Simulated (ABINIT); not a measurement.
# Ca3BiN (Pm-3m): a self-consistent loop beyond G0W0, cycle by cycle, part 3 of 3

Aim: iterate the self-energy on Ca3BiN (Pm-3m) and follow the gap from cycle to cycle.

ABINIT 10.8.3; LDA and many-body steps on it, plane waves. Known limits of the many-body steps: not at the basis limit; model gap, bands may invert with spin-orbit coupling; screening runs away on this mesh; no spin-orbit coupling; coarse k mesh.

So far. Step 9 (evGW, cycle 1): Against G0W0 in ABINIT (2×2×2 mesh, 106 bands, screening to 106.1 eV, Godby-Needs plasmon pole), the gap moves by +0.218 eV. Step 12 (evGW, cycle 2): Against the cycle before, the gap moves by +0.013 eV.

## 14. Screening, 2×2×2 mesh, 106 bands, screening to 106.1 eV

This step: RPA screening on LDA from quasiparticle energies, plane waves, norm-conserving pseudopotentials.

run.abi reads:

```
acell 3*1.0 Angstrom
rprim 
  4.888400000000 0.000000000000 0.000000000000
  0.000000000000 4.888400000000 0.000000000000
  0.000000000000 0.000000000000 4.888400000000
ntypat 3
znucl 20 83 7
natom 5
typat 1 1 1 2 3
xred 
  0.000000000000 0.500000000000 0.500000000000
  0.500000000000 0.000000000000 0.500000000000
  0.500000000000 0.500000000000 0.000000000000
  0.000000000000 0.000000000000 0.000000000000
  0.500000000000 0.500000000000 0.500000000000
pp_dirpath "pseudos"
pseudos "Ca.upf, Bi.upf, N.upf"
ecut 36
ngkpt 2 2 2
nshiftk 1
shiftk 0 0 0
kptopt 1
chksymbreak 0
istwfk *1
occopt 1
irdwfk 1
optdriver 3
nband 106
ecuteps 3.9
inclvkb 2
awtr 1
symchi 1
irdqps 1
gwcalctyp 10
nqptdm 3
qptdm 
  0.5000000000 0.0000000000 0.0000000000
  0.5000000000 0.5000000000 0.0000000000
  0.5000000000 0.5000000000 0.5000000000
indata_prefix "in"
outdata_prefix "out"
tmpdata_prefix "tmp"
```

mrgscr.stdin reads:

```
2
merged
q0_SCR
out_SCR
1
```

The run is started by

```console
$ OMP_NUM_THREADS=1 mpirun -n 4 abinit run.abi > log; mrgscr < mrgscr.stdin
```

Numbers of over 12 decimals in the logs are rounded to 6 here.

The program printed:

```text
.Version 10.8.3 of ABINIT. v10.8.2 released Aug 2026.

 Symmetries : space group Pm -3 m (#221); Bravais cP (primitive cubic)
[... echo of the input left out ...]
== DATASET  1 ==================================================================
-   mpi_nproc: 4, omp_nthreads: 1 (-1 if OMP is not activated)

--- !DatasetInfo
iteration_state: {dtset: 1, }
dimensions: {natom: 5, nkpt: 4, mband: 106, nsppol: 1, nspinor: 1, nspden: 1, mpw: 8217, }
cutoff_energies: {ecut:  36.0, pawecutdg:  -1.0, }
[...]
q-point number  1        q = ( 0.500000, 0.000000, 0.000000) [r.l.u.]
--------------------------------------------------------------------------------
[... chi0 elements left out ...]
  Average fulfillment of the sum rule on Im[epsilon] for q-point    2 :     59.71  [%]

--------------------------------------------------------------------------------
  q-point number  2        q = ( 0.500000, 0.500000, 0.000000) [r.l.u.]
--------------------------------------------------------------------------------
[... chi0 elements left out ...]
  Average fulfillment of the sum rule on Im[epsilon] for q-point    3 :     56.82  [%]

 [... 1 further q-points ...]
```

Wall time 8.5 s (4 MPI ranks of Arm Neoverse V2, shared host); peak memory 1 GiB; 34 s of CPU time.

This step gave:

| Quantity | Value |
| --- | --- |
| plasma frequency | 26.16 eV |
| plane waves in the screening matrix | 257 |

This screening reads the quasiparticle levels of the cycle before.

## 15. evGW, cycle 3

This step: evGW on LDA, plane waves, norm-conserving pseudopotentials.

run.abi: that of step 14 with these lines changed.

```diff
@@ -26,12 +26,10 @@
 irdwfk 1
-optdriver 3
+optdriver 4
 nband 106
-ecuteps 3.9
-inclvkb 2
-awtr 1
-symchi 1
-irdqps 1
 gwcalctyp 10
-nqptdm 3
-qptdm 
+ecutsigx 36
+symsigma 1
+nkptgw 4
+kptgw 
+  0.0000000000 0.0000000000 0.0000000000
   0.5000000000 0.0000000000 0.0000000000
@@ -39,2 +37,11 @@
   0.5000000000 0.5000000000 0.5000000000
+bdgw 
+  24 42
+  24 42
+  24 42
+  24 42
+ecuteps 3.9
+irdscr 1
+ppmodel 1
+irdqps 1
 indata_prefix "in"
```

The run is started by

```console
$ OMP_NUM_THREADS=1 mpirun -n 4 abinit run.abi > log
```

The program printed:

```text
.Version 10.8.3 of ABINIT. v10.8.2 released Aug 2026.

 Symmetries : space group Pm -3 m (#221); Bravais cP (primitive cubic)
[... echo of the input left out ...]
== DATASET  1 ==================================================================
-   mpi_nproc: 4, omp_nthreads: 1 (-1 if OMP is not activated)

--- !DatasetInfo
iteration_state: {dtset: 1, }
dimensions: {natom: 5, nkpt: 4, mband: 106, nsppol: 1, nspinor: 1, nspden: 1, mpw: 8217, }
cutoff_energies: {ecut:  36.0, pawecutdg:  -1.0, }
[...]
.  kptgw no:  2; Maximum DeltaE = (  -0.006  -0.000) for band index: 17
.  kptgw no:  3; Maximum DeltaE = (   0.000   0.005) for band index: 16
.  kptgw no:  4; Maximum DeltaE = (  -0.001   0.001) for band index: 16

== END DATASET(S) ==============================================================
================================================================================

 -outvars: echo values of variables after computation  --------
           etotal      0.0000000000E+00
            nband         106
             nkpt           4
          spgroup         221
 [... the other variables as echoed above ...]

 Calculation completed.
```

Wall time 39 s (4 MPI ranks); peak memory 1.6 GiB.

Numbers from this step:

```
quasiparticle gap on the mesh                         : 1.058 eV
gap of the density functional on the mesh             : 0.3380 eV
k of the valence top                                  : 0, 0, 0
k of the conduction bottom                            : 0, 0, 0
least direct quasiparticle gap on the computed points : 1.058 eV
```

Against the cycle before, the gap moves by +0.000 eV.

## 16. Side by side

Times are wall times on 4 MPI ranks of Arm Neoverse V2, shared host, good to a factor of about two. A run's time includes the screening step that it read.

| run | mesh | bands | screening cutoff (eV) | DFT gap (eV) | gap on the mesh (eV) | direct (eV) | ε∞ used | time |
| --- | --- | --- | --- | --- | --- | --- | --- | --- |
| G0W0 | 2×2×2 | 106 | 106.1 | 0.338 | 0.827 | 0.827 | 300.76 | 28 s |
| evGW0, cycle 1 | 2×2×2 | 106 | 106.1 | 0.338 | 0.931 | 0.931 | 300.76 | 63 s |
| evGW0, cycle 2 | 2×2×2 | 106 | 106.1 | 0.338 | 0.927 | 0.927 | 300.76 | 62 s |
| evGW, cycle 1 | 2×2×2 | 106 | 106.1 | 0.338 | 1.045 | 1.045 | 118.97 | 67 s |
| evGW, cycle 2 | 2×2×2 | 106 | 106.1 | 0.338 | 1.058 | 1.058 | 107.53 | 63 s |
| evGW, cycle 3 | 2×2×2 | 106 | 106.1 | 0.338 | 1.058 | 1.058 | 107.10 | 63 s |

## 17. Summary of results

| Quantity | Value |
| --- | --- |
| G0W0 | 0.827 eV |
| evGW0, cycle 1 | 0.931 eV |
| evGW0, cycle 2 | 0.927 eV |
| evGW, cycle 1 | 1.045 eV |
| evGW, cycle 2 | 1.058 eV |
| evGW, cycle 3 | 1.058 eV |
| known limits | not at the basis limit; model gap, bands may invert with spin-orbit coupling; screening runs away on this mesh; no spin-orbit coupling; coarse k mesh |

In words: Only the bands that the input lists are updated; the others, empty or deep, keep the functional's energies or take a rigid shift. The evGW loop starts from the last levels of evGW0, so its cycles and time come on top of those. evGW0 ends at 0.93 eV, +0.10 eV from G0W0, after 2 cycles that took 80 s beside the first screening; the last moved the gap by 0.004 eV. evGW ends at 1.06 eV, +0.23 eV from G0W0, after 3 cycles that took 3.2 min beside the first screening; the last moved the gap by 0.000 eV. Bands and cutoff are finite, so the gap is not at the basis limit. The miss can reach some tenths of an eV and take either sign; the mesh is an error of its own. The 2×2×2 mesh is coarse for this cell, which bears on the long-range parts of exchange and screening. Where an edge is built on 6p states of lead, bismuth or thallium, scalar-relativistic gaps usually stand too wide, by a few tenths to over one eV. With atoms this heavy and so narrow a gap, spin-orbit coupling can invert the bands. These scalar-relativistic gaps are then model values, not to be set against experiment, and a spin-orbit change taken from DFT can't simply be added. On this mesh the RPA ε∞ passes 90, more than nearly any semiconductor shows; a coarse mesh does this where one point with a narrow direct gap carries much weight. The screening is then too strong, and the G0W0 gap should not be taken as the material's. In the updated screening the q = 0 part is built from Kohn-Sham bands under a rigid shift, the other q from the quasiparticle levels.

[Paths, hosts, dates, memory and timing lines, banners, echoed tables and standing remarks are left out of the program output.]

[Logs are printed without paths, hosts, clocks, repeated set-up lines and the standing remarks that a program may print on its own settings, such as how far it seeks lower states.]

[Runs of the session that timed out or met a known fault of the program may be left out.]

[Hosts, paths, dates, database ids (printed as entryN), source tags and the programs' standing remarks are cut or masked in the printed files.]

[G0W0 gaps are taken among the corrected bands and points alone; a level outside them can change the order at an edge.]

[Where the unnamed code stands beside ABINIT at settings called matched, ABINIT's density can come from a denser mesh and the files from another edition; pairs whose starting gaps differed by over 0.03 eV were left out, so agreement reads better than it is.]
